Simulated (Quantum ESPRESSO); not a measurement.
# Angle-resolved view of monolayer SnO, part 4 of 6

How far below the vacuum do the levels of monolayer SnO lie, and where along the normal do they sit?

Quantum ESPRESSO 7.5; DFT, PBEsol, plane waves, ultrasoft GBRV pseudopotentials, scalar-relativistic (the session's first sound run).

So far: Set-up; Relaxation; Self-consistent run; Planar potential and vacuum level; Projected DOS and spectra.

## Step 5: Projected DOS and spectra (continued)

Window up to 6.2 eV. Shell moments, by row:

```tsv
element	shell	occupied states an atom	centre of occupied part (eV)	rms width of occupied part (eV)	centre up to the window's top (eV)	rms width up to the window's top (eV)
Sn	4d	9.996	-20.16	0.9446	-20.15	1.026
Sn	5s	1.697	-4.921	4.173	-3.862	4.941
Sn	5p	1.537	-4.877	5.805	1.23	5.683
O	2s	1.789	-16.74	3.558	-14.96	6.695
O	2p	4.912	-3.624	2.488	-2.707	3.512
```

The spectra weight each projected shell by its atomic cross section (Dirac–Hartree–Slater) and angular factor, for unpolarised light with the analyser at 90° from the beam. Broadening, on top of any smearing of the DOS itself: a Gaussian of 0.15 eV and a Lorentzian of 0.1 eV plus 0.05 times the binding energy (full widths). Each atom is damped by exp[−depth/(λ cos θ)], θ = 45° from the normal, λ from the universal curve. Curves are cut 10 eV under the photon energy, above any shell that the free atom's threshold puts out of reach, or at the lower edge of the window: 11.2 eV at 21.2 eV, 21 eV at 40.8 eV, 21 eV at 60 eV, 21 eV at 1486.7 eV and 21 eV at 5950 eV. Dipole terms alone, which is rough above 3 keV; no background, satellites or final-state effects.

How the area divides among the shells (%):

```tsv
shell	21.2 eV	40.8 eV	60 eV	1486.7 eV	5950 eV
Sn 4d	0.0	47.1	84.3	88.5	71.4
Sn 5s	0.1	0.6	0.3	3.5	16.4
Sn 5p	7.3	0.8	0.1	1.8	5.3
O 2s	0.0	4.6	2.2	5.3	6.7
O 2p	92.7	47.0	13.1	0.8	0.2
```

## Step 6: Bands by layer

The bands are solved at chosen points on the fixed potential, and their plane-wave coefficients give each state's share by layer.

Contents of bands.in:

```
&control
  calculation = 'bands'
  prefix = 'pes'
  outdir = './tmp'
  pseudo_dir = './pp'
  verbosity = 'high'
/
&system
  ibrav = 0
  nat = 4
  ntyp = 2
  ecutwfc = 40.0
  ecutrho = 200.0
  occupations = 'smearing'
  nbnd = 28
  smearing = 'fd'
  degauss = 0.00147
/
&electrons
  conv_thr = 2.4e-08
  mixing_beta = 0.3
  electron_maxstep = 120
  mixing_mode = 'local-TF'
  diago_full_acc = .true.
/
ATOMIC_SPECIES
Sn 118.7100 sn_pbesol_v1.4.uspp.F.UPF
O 15.9990 o_pbesol_v1.2.uspp.F.UPF
CELL_PARAMETERS angstrom
 3.798631380 -0.000000000 0.000000000
 0.507971980 3.764512080 0.000000000
 0.000000000 0.000000000 17.735521240
ATOMIC_POSITIONS crystal
Sn 0.014752290 0.014752470 0.567133530
O 1.014858450 0.514603790 0.500915560
O 0.514603860 1.014858450 0.500915540
Sn 0.514785400 0.514785300 0.434797320
K_POINTS crystal
46
 0.50000000 0.00000000 0.00000000 1
 0.45833333 0.00000000 0.00000000 1
 0.41666667 0.00000000 0.00000000 1
 0.37500000 0.00000000 0.00000000 1
 0.33333333 0.00000000 0.00000000 1
 0.29166667 0.00000000 0.00000000 1
 ! [... 38 more points ...]
 0.05555556 -0.05555556 0.00000000 1
 0.02777778 -0.02777778 0.00000000 1
```

Command:

```sh
$ OMP_NUM_THREADS=1 mpirun -n 4 pw.x -nk 4 -in bands.in > bands.out
```

The log of the run:

```text
[banner, memory and clock lines left out]
Program PWSCF v.7.5 starts

          URL

     Atomic positions and unit cell read from directory:
     ./tmp/pes.save/

     G-vector sticks info

     bravais-lattice index     =            0
     lattice parameter (alat)  =       7.1784  a.u.
     unit-cell volume          =    1711.4980 (a.u.)^3
     number of atoms/cell      =            4
     number of atomic types    =            2
     number of electrons       =        40.00
     number of Kohn-Sham states=           28
     kinetic-energy cutoff     =      40.0000  Ry
     charge density cutoff     =     200.0000  Ry
     Exchange-correlation= SLA  PW   PSX  PSC
                           (   1   4  10   8   0   0   0)

     celldm(1)=   7.178373  celldm(2)=   0.000000  celldm(3)=   0.000000
     celldm(4)=   0.000000  celldm(5)=   0.000000  celldm(6)=   0.000000

     crystal axes: (cart. coord. in units of alat)
               a(1) = (   1.000000  -0.000000   0.000000 )
               a(2) = (   0.133725   0.991018   0.000000 )
               a(3) = (   0.000000   0.000000   4.668924 )

     reciprocal axes: (cart. coord. in units 2 pi/alat)
               b(1) = (  1.000000 -0.134937  0.000000 )
               b(2) = (  0.000000  1.009063 -0.000000 )
               b(3) = ( -0.000000  0.000000  0.214182 )

     PseudoPot. # 1 for Sn read from file:
     ./pp/sn_pbesol_v1.4.uspp.F.UPF
     Pseudo is Ultrasoft + core correction, Zval = 14.0
     Generated by new atomic code, or converted to UPF format
     Using radial grid of  891 points,  6 beta functions with:
                l(1) =   0
                l(2) =   0
                l(3) =   1
                l(4) =   1
                l(5) =   2
                l(6) =   2
     Q(r) pseudized with  8 coefficients,  rinner =    1.350   1.350   1.350
                                                       1.350   1.350

     PseudoPot. # 2 for O  read from file:
     ./pp/o_pbesol_v1.2.uspp.F.UPF
     Pseudo is Ultrasoft + core correction, Zval =  6.0
     Generated by new atomic code, or converted to UPF format
     Using radial grid of  737 points,  5 beta functions with:
                l(1) =   0
                l(2) =   0
                l(3) =   1
                l(4) =   1
                l(5) =   2
     Q(r) pseudized with  8 coefficients,  rinner =    0.900   0.900   0.900
                                                       0.900   0.900

     atomic species   valence    mass     pseudopotential
     Sn               14.00   118.71000     Sn( 1.00)
     O                 6.00    15.99900     O ( 1.00)

     No symmetry found

                                    s                        frac. trans.

      isym =  1     identity

 cryst.   s( 1) = (     1          0          0      )
                  (     0          1          0      )
                  (     0          0          1      )

 cart.    s( 1) = (  1.0000000  0.0000000  0.0000000 )
                  (  0.0000000  1.0000000  0.0000000 )
                  (  0.0000000  0.0000000  1.0000000 )

   Cartesian axes

     site n.     atom                  positions (alat units)
         1        Sn     tau(   1) = (   0.0167251   0.0146200   2.6479034  )
         2        O      tau(   2) = (   1.0836738   0.5099816   2.3387367  )
         3        O      tau(   3) = (   0.6503158   1.0057430   2.3387366  )
         4        Sn     tau(   4) = (   0.5836251   0.5101615   2.0300356  )

   Crystallographic axes

     site n.     atom                  positions (cryst. coord.)
         1        Sn     tau(   1) = (  0.0147523  0.0147525  0.5671335  )
         2        O      tau(   2) = (  1.0148584  0.5146038  0.5009156  )
         3        O      tau(   3) = (  0.5146039  1.0148584  0.5009155  )
         4        Sn     tau(   4) = (  0.5147854  0.5147853  0.4347973  )

     number of k points=    46  Fermi-Dirac smearing, width (Ry)=  0.0015
                       cart. coord. in units 2pi/alat
        k(    1) = (   0.5000000  -0.0674685   0.0000000), wk =   0.0434783
        k(    2) = (   0.4583333  -0.0618461   0.0000000), wk =   0.0434783
        k(    3) = (   0.4166667  -0.0562238   0.0000000), wk =   0.0434783
        k(    4) = (   0.3750000  -0.0506014   0.0000000), wk =   0.0434783
        k(    5) = (   0.3333333  -0.0449790   0.0000000), wk =   0.0434783
        k(    6) = (   0.2916667  -0.0393566   0.0000000), wk =   0.0434783
        k(    7) = (   0.2500000  -0.0337343   0.0000000), wk =   0.0434783
        k(    8) = (   0.2083333  -0.0281119   0.0000000), wk =   0.0434783
        k(    9) = (   0.1666667  -0.0224895   0.0000000), wk =   0.0434783
        k(   10) = (   0.1250000  -0.0168671   0.0000000), wk =   0.0434783
        k(   11) = (   0.0833333  -0.0112447   0.0000000), wk =   0.0434783
        k(   12) = (   0.0416667  -0.0056224   0.0000000), wk =   0.0434783
        k(   13) = (   0.0000000   0.0000000   0.0000000), wk =   0.0434783
        k(   14) = (   0.0312500   0.0273165   0.0000000), wk =   0.0434783
        k(   15) = (   0.0625000   0.0546329   0.0000000), wk =   0.0434783
        k(   16) = (   0.0937500   0.0819494   0.0000000), wk =   0.0434783
[...]
cryst. coord.
[...]
k(   39) = (   0.2222222  -0.2222222   0.0000000), wk =   0.0434783
        k(   40) = (   0.1944444  -0.1944444   0.0000000), wk =   0.0434783
        k(   41) = (   0.1666667  -0.1666667   0.0000000), wk =   0.0434783
        k(   42) = (   0.1388889  -0.1388889   0.0000000), wk =   0.0434783
        k(   43) = (   0.1111111  -0.1111111   0.0000000), wk =   0.0434783
        k(   44) = (   0.0833333  -0.0833333   0.0000000), wk =   0.0434783
        k(   45) = (   0.0555556  -0.0555556   0.0000000), wk =   0.0434783
        k(   46) = (   0.0277778  -0.0277778   0.0000000), wk =   0.0434783

     Dense  grid:    81699 G-vectors     FFT dimensions: (  36,  36, 160)

     Smooth grid:    58509 G-vectors     FFT dimensions: (  30,  30, 135)

     Dynamical RAM for                 wfc:       3.12 MB

     Dynamical RAM for     wfc (w. buffer):       3.12 MB

     Dynamical RAM for           str. fact:       2.49 MB

     Dynamical RAM for           local pot:       0.00 MB

     Dynamical RAM for          nlocal pot:       6.92 MB

     Dynamical RAM for                qrad:       2.27 MB

     Dynamical RAM for          rho,v,vnew:       8.49 MB

     Dynamical RAM for           G-vectors:       5.12 MB

     Dynamical RAM for          h,s,v(r/c):       0.14 MB

     Dynamical RAM for          <psi|beta>:       0.03 MB

     Dynamical RAM for                 psi:       6.25 MB

     Dynamical RAM for                hpsi:       6.25 MB

     Dynamical RAM for                spsi:       6.25 MB

     Dynamical RAM for      wfcinit/wfcrot:       6.27 MB

     Dynamical RAM for           addusdens:      59.52 MB

     The potential is recalculated from file :
     ./tmp/pes.save/charge-density

     negative rho (up, down):  2.253E-04 0.000E+00
     Starting wfcs are   26 randomized atomic wfcs +    2 random wfcs

     Band Structure Calculation
     Davidson diagonalization with overlap

     Computing kpt #:     1  of    12 on this pool

     Computing kpt #:     2  of    12 on this pool

     Computing kpt #:     3  of    12 on this pool

     Computing kpt #:     4  of    12 on this pool

     Computing kpt #:     5  of    12 on this pool

     Computing kpt #:     6  of    12 on this pool

     Computing kpt #:     7  of    12 on this pool

     Computing kpt #:     8  of    12 on this pool

     Computing kpt #:     9  of    12 on this pool

     Computing kpt #:    10  of    12 on this pool

     Computing kpt #:    11  of    12 on this pool

     Computing kpt #:    12  of    12 on this pool

     ethr =  6.00E-11,  avg # of iterations = 50.7

     End of band structure calculation

          k = 0.5000-0.0675 0.0000 (  7308 PWs)   bands (ev):

   -22.0113 -22.0106 -21.7102 -21.7097 -21.6786 -21.6754 -21.6179 -21.6164
   -21.5833 -21.5778 -18.7850 -18.7818  -7.7326  -7.7279  -5.4505  -5.4488
    -4.8003  -4.7955  -2.0865  -2.0775   1.5644   1.5758   4.2552   4.2629
     5.5359   5.5465   6.1161   6.1201

          k = 0.4583-0.0618 0.0000 (  7328 PWs)   bands (ev):

   -22.0302 -21.9882 -21.7131 -21.7066 -21.6789 -21.6754 -21.6194 -21.6153
   -21.5843 -21.5779 -18.9647 -18.6054  -7.9094  -7.5273  -5.6442  -5.2411
    -5.0235  -4.5727  -2.2644  -1.9166   1.5629   1.6447   4.1189   4.2832
     5.4406   5.5816   5.7872   6.0952

          k = 0.4167-0.0562 0.0000 (  7311 PWs)   bands (ev):

   -22.0461 -21.9616 -21.7162 -21.7029 -21.6797 -21.6758 -21.6218 -21.6140
   -21.5870 -21.5786 -19.1462 -18.4337  -8.0639  -7.3026  -5.8200  -5.2432
    -5.0241  -4.3566  -2.4477  -1.7804   1.6184   1.7882   3.8888   4.1957
     5.3059   5.4484   5.5076   5.9906

          k = 0.3750-0.0506 0.0000 (  7314 PWs)   bands (ev):

   -22.0593 -21.9312 -21.7193 -21.6990 -21.6804 -21.6771 -21.6248 -21.6128
   -21.5907 -21.5800 -19.3251 -18.2712  -8.1941  -7.0598  -5.9728  -5.4521
    -4.8047  -4.1624  -2.6121  -1.6797   1.7304   1.9942   3.6021   4.0329
     5.1013   5.1800   5.3136   5.9710

          k = 0.3333-0.0450 0.0000 (  7322 PWs)   bands (ev):

   -22.0702 -21.8973 -21.7226 -21.6946 -21.6814 -21.6788 -21.6282 -21.6119
   -21.5948 -21.5820 -19.4983 -18.1206  -8.3016  -6.8037  -6.0998  -5.6459
    -4.5893  -4.0093  -2.7336  -1.6143   1.8942   2.2366   3.2851   3.8492
     4.8081   5.0166   5.0663   5.9812

          k = 0.2917-0.0394 0.0000 (  7316 PWs)   bands (ev):

   -22.0791 -21.8603 -21.7259 -21.6900 -21.6848 -21.6790 -21.6322 -21.6109
[...]
4.5339   4.8104   4.8642   5.9010

          k = 0.2500-0.0337 0.0000 (  7321 PWs)   bands (ev):

[...]
4.2900   4.5704   4.7231   5.6582

          k = 0.2083-0.0281 0.0000 (  7316 PWs)   bands (ev):

[...]
4.1062   4.3615   4.5999   5.4433

          k = 0.1667-0.0225 0.0000 (  7316 PWs)   bands (ev):

[...]
4.1815   4.5025   4.5363   5.2606

          k = 0.1250-0.0169 0.0000 (  7318 PWs)   bands (ev):

[...]
4.0467   4.4418   4.9913   5.1119

          k = 0.0833-0.0112 0.0000 (  7308 PWs)   bands (ev):

[...]
3.9501   4.4323   4.9969   5.3966

          k = 0.0417-0.0056 0.0000 (  7307 PWs)   bands (ev):

[...]
3.8922   4.4754   4.9159   5.6463

          k = 0.0000 0.0000 0.0000 (  7313 PWs)   bands (ev):

[...]
3.8729   4.5101   4.8825   5.7162

          k = 0.0312 0.0273 0.0000 (  7313 PWs)   bands (ev):

[...]
3.8913   4.4239   4.9186   5.6426

          k = 0.0625 0.0546 0.0000 (  7335 PWs)   bands (ev):

[...]
3.9465   4.2158   5.0016   5.4426

          k = 0.0938 0.0819 0.0000 (  7321 PWs)   bands (ev):

[...]
3.9679   4.0393   5.1172   5.1589

          k = 0.1250 0.1093 0.0000 (  7319 PWs)   bands (ev):

[...]
k = 0.1562 0.1366 0.0000 (  7321 PWs)   bands (ev):

[...]
k = 0.1875 0.1639 0.0000 (  7337 PWs)   bands (ev):

[...]
k = 0.2188 0.1912 0.0000 (  7317 PWs)   bands (ev):

[...]
k = 0.2500 0.2185 0.0000 (  7327 PWs)   bands (ev):

[...]
k = 0.2812 0.2458 0.0000 (  7295 PWs)   bands (ev):

[...]
k = 0.3125 0.2732 0.0000 (  7291 PWs)   bands (ev):

[...]
k = 0.3438 0.3005 0.0000 (  7297 PWs)   bands (ev):

[...]
k = 0.3750 0.3278 0.0000 (  7325 PWs)   bands (ev):

[...]
k = 0.4062 0.3551 0.0000 (  7329 PWs)   bands (ev):

[...]
k = 0.4375 0.3824 0.0000 (  7333 PWs)   bands (ev):

[...]
k = 0.4688 0.4097 0.0000 (  7328 PWs)   bands (ev):

[...]
k = 0.5000 0.4371 0.0000 (  7304 PWs)   bands (ev):

[...]
k = 0.4722-0.5402 0.0000 (  7322 PWs)   bands (ev):

[...]
k = 0.4444-0.5084 0.0000 (  7316 PWs)   bands (ev):

[...]
k = 0.4167-0.4767 0.0000 (  7308 PWs)   bands (ev):

[...]
k = 0.3889-0.4449 0.0000 (  7326 PWs)   bands (ev):

[...]
k = 0.2222-0.2542 0.0000 (  7305 PWs)   bands (ev):

[...]
4.1856   4.6456   4.8029   5.1798

          k = 0.1944-0.2224 0.0000 (  7301 PWs)   bands (ev):

[...]
4.2712   4.5240   4.6204   4.8936

          k = 0.1667-0.1907 0.0000 (  7295 PWs)   bands (ev):

[...]
4.3441   4.3887   4.5725   4.7625

          k = 0.1389-0.1589 0.0000 (  7295 PWs)   bands (ev):

[...]
4.3714   4.4049   4.7863   4.8998

          k = 0.1111-0.1271 0.0000 (  7303 PWs)   bands (ev):

[...]
4.1919   4.4497   5.1023   5.1908

          k = 0.0833-0.0953 0.0000 (  7309 PWs)   bands (ev):

[...]
-21.6027 -21.5998 -20.1855 -17.6177  -8.6067  -6.3949  -6.2560  -5.3880
    -4.1837  -3.6979  -2.6106  -1.5758   1.6788   1.9565   3.1328   3.7727
     4.0518   4.4800   5.1108   5.3209

          k = 0.0556-0.0636 0.0000 (  7313 PWs)   bands (ev):

   -22.1065 -21.7382 -21.7262 -21.6832 -21.6681 -21.6556 -21.6385 -21.6111
   -21.6037 -21.6008 -20.2604 -17.5666  -8.6180  -6.3992  -6.3102  -5.3523
    -4.1516  -3.6659  -2.4405  -1.5986   1.5135   1.7733   3.4341   3.6895
     3.9522   4.4982   4.9946   5.5204

          k = 0.0278-0.0318 0.0000 (  7313 PWs)   bands (ev):

   -22.1071 -21.7400 -21.7273 -21.6829 -21.6693 -21.6547 -21.6202 -21.6113
   -21.6044 -21.6020 -20.3073 -17.5349  -8.6274  -6.4866  -6.2518  -5.3363
    -4.1388  -3.6383  -2.3208  -1.6132   1.4044   1.6550   3.5697   3.7311
     3.8927   4.5074   4.9137   5.6636

     XML data file, pseudopotentials, collected wavefunctions

                                        0.00s GPU  (     760 calls)
```

The job ended after 35 s (4 MPI ranks of Arm Neoverse V2, shared host; 2.3 min of CPU time).

A(k,E), total over k along the path and E. Zero: valence-band maximum.

Ten even steps from '0' (0.03 eV⁻¹) to '9' (4.26 eV⁻¹), each cell a mean:
```
322666444246523112210212599444
343366667987554333321244455556
013212443333653333334435511244
000442000016532000000134453200
013554100252123310001210036310
553002555400001345553101221354
000000011000000001112222100001
000000000000000000000000000000
000000000000000000000000000000
000000000000000000000000000000
001222222221100000001122222222
431111222334555555553210000122
122223222111113443335310001222
001110000001221123333554332100
001234333443101210000133333333
133332222222232000000002223332
642000010000333221110002421011
543112323212100112334421034332
023575433431001222221222233433
002322333344221000000003432233
121000000002200000000011000000
431000000000110000000210000000
```
Columns: k along the path (Å⁻¹) from 0 to 3.19 (not evenly spaced); rows upwards: E (eV) from -6.66 to 6.25.

A(k,E), top over k along the path and E. Zero: valence-band maximum.

Ten even steps from '_' (0.00 eV⁻¹) to '@' (1.25 eV⁻¹), each cell a mean:
```
::....==**##==++==::====--::--....----..__::..::==@@@@++==++
----::::====++**##@@####****++==========::--++++++++----==**
____::::..::--::::::==--****==========++**++==++**..__::==::
____..--==::________..**++==--..__________..==++====----____
__..==**++--..____..--..::======....____..--::____--++::____
##**--..__..--------________::==**######++..__..--::..::----
..____________..________________........::------..________..
____________________________________________________________
____________________________________________________________
____________________________________________________________
____..::::::::............______________..::::--::::::::::..
++--::................::::--------======--::..________......
::--::....________________..--++======------..______________
______..________________::--..__________....::--::::..______
______........____..----..__________________________________
____........______........__________________________________
....______________________........____________....________..
::..______..------..______________......::::..____..::------
____....::::..____....________..........__..............____
____....____________..........________________..::....______
__..________________________________________________________
::..________________________________________________________
```
Columns: k along the path (Å⁻¹) from 0 to 3.19 (not evenly spaced); rows upwards: E (eV) from -6.66 to 6.25.

A(k,E), middle over k along the path and E. Zero: valence-band maximum.

Ten even steps from '0' (0.01 eV⁻¹) to '9' (2.07 eV⁻¹), each cell a mean:
```
210111000011111000000111122100
342110011111121111100022110001
002100000001321000011112200000
000220000013210000000001231000
001244100241000100000000014310
110002445400000011110000000344
000000011000000000000000000001
000000000000000000000000000000
000000000000000000000000000000
000000000000000000000000000000
001111111111100011100011111111
211011233445666666662100000123
112234443321112222225310001344
000111111000110145556874333211
002345555542102420001155555555
244443444223344000000004334444
963100000001443221110012631000
765212212234100112234421144211
124797655651001222211221234655
002323455555321000000003433445
131000000002200000000022000000
531000000000210000000220000000
```
Columns: k along the path (Å⁻¹) from 0 to 3.19 (not evenly spaced); rows upwards: E (eV) from -6.66 to 6.25.

Peaks of A(k,E) at the labelled points: for each region the eleven nearest the zero at most, each over 6 % of that point's highest, and the highest may be left out; weight and spread sum the levels within three half widths or 0.3 eV, so near peaks share levels. Peaks of the spectral function, the first 40 of 104 rows:

```tsv
point	weight on	E (eV)	A (1/eV)	weight near the peak	rms spread of levels (eV)
S	total	-6.3	4.274	2	0.002
S	total	-4.02	4.48	2	0.001
S	total	-3.36	4.481	2	0.002
S	total	-0.64	4.266	2	0.004
S	total	3	4.265	2	0.006
S	total	5.7	4.311	2	0.004
S	top	-6.3	0.726	0.34	0.002
S	top	-4.02	0.519	0.237	0.001
S	top	-3.36	0.223	0.09	0.002
S	top	-0.66	1.424	0.671	0.002
S	top	3	1.653	0.775	0.002
S	top	5.7	0.988	0.454	0.002
S	middle	-6.3	2.159	1.009	0.002
S	middle	-4.02	2.647	1.163	0.001
S	middle	-3.36	3.56	1.616	0.002
S	middle	-0.64	1.197	0.557	0.004
S	middle	3	0.715	0.332	0.006
S	middle	5.7	1.895	0.889	0.004
Γ	total	-5.06	2.657	2	0.142
Γ	total	-4.82	2.677	2	0.142
Γ	total	-3.9	2.275	1	0
Γ	total	-2.7	2.372	1	0
Γ	total	-2.2	2.366	1	0
Γ	total	-0.84	2.29	1	0
Γ	total	-0.18	2.269	1	0
Γ	total	2.82	2.775	2	0.124
Γ	total	3.02	2.778	2	0.124
Γ	total	5.26	4.708	3	0.131
Γ	total	5.94	2.684	2	0.186
Γ	top	-5.06	0.142	0.102	0.142
Γ	top	-4.8	0.163	0.102	0.142
Γ	top	-3.9	0.818	0.381	0
Γ	top	-2.7	0.091	0.029	0
Γ	top	-2.2	0.16	0.067	0
Γ	top	-0.18	0.652	0.303	0
Γ	top	2.82	0.608	0.399	0.122
Γ	top	5.26	1.343	0.706	0.093
Γ	top	5.94	0.932	0.607	0.181
Γ	top	6.3	0.637	0.607	0.181
Γ	middle	-5.06	2.083	1.576	0.142
```

(Continued in part 5 of 6.)

[Logs are printed without paths, hosts, clocks, repeated set-up lines and the standing remarks that a program may print on its own settings, such as how far it seeks lower states.]

[Hosts, paths, dates, database ids (printed as entryN), source tags and the programs' standing remarks are cut or masked in the printed files.]

[Maps of the electrostatic potential energy from the unnamed code leave out the sawtooth potential of an applied field or a dipole correction, so their vacuum need not be flat; work functions include it.]
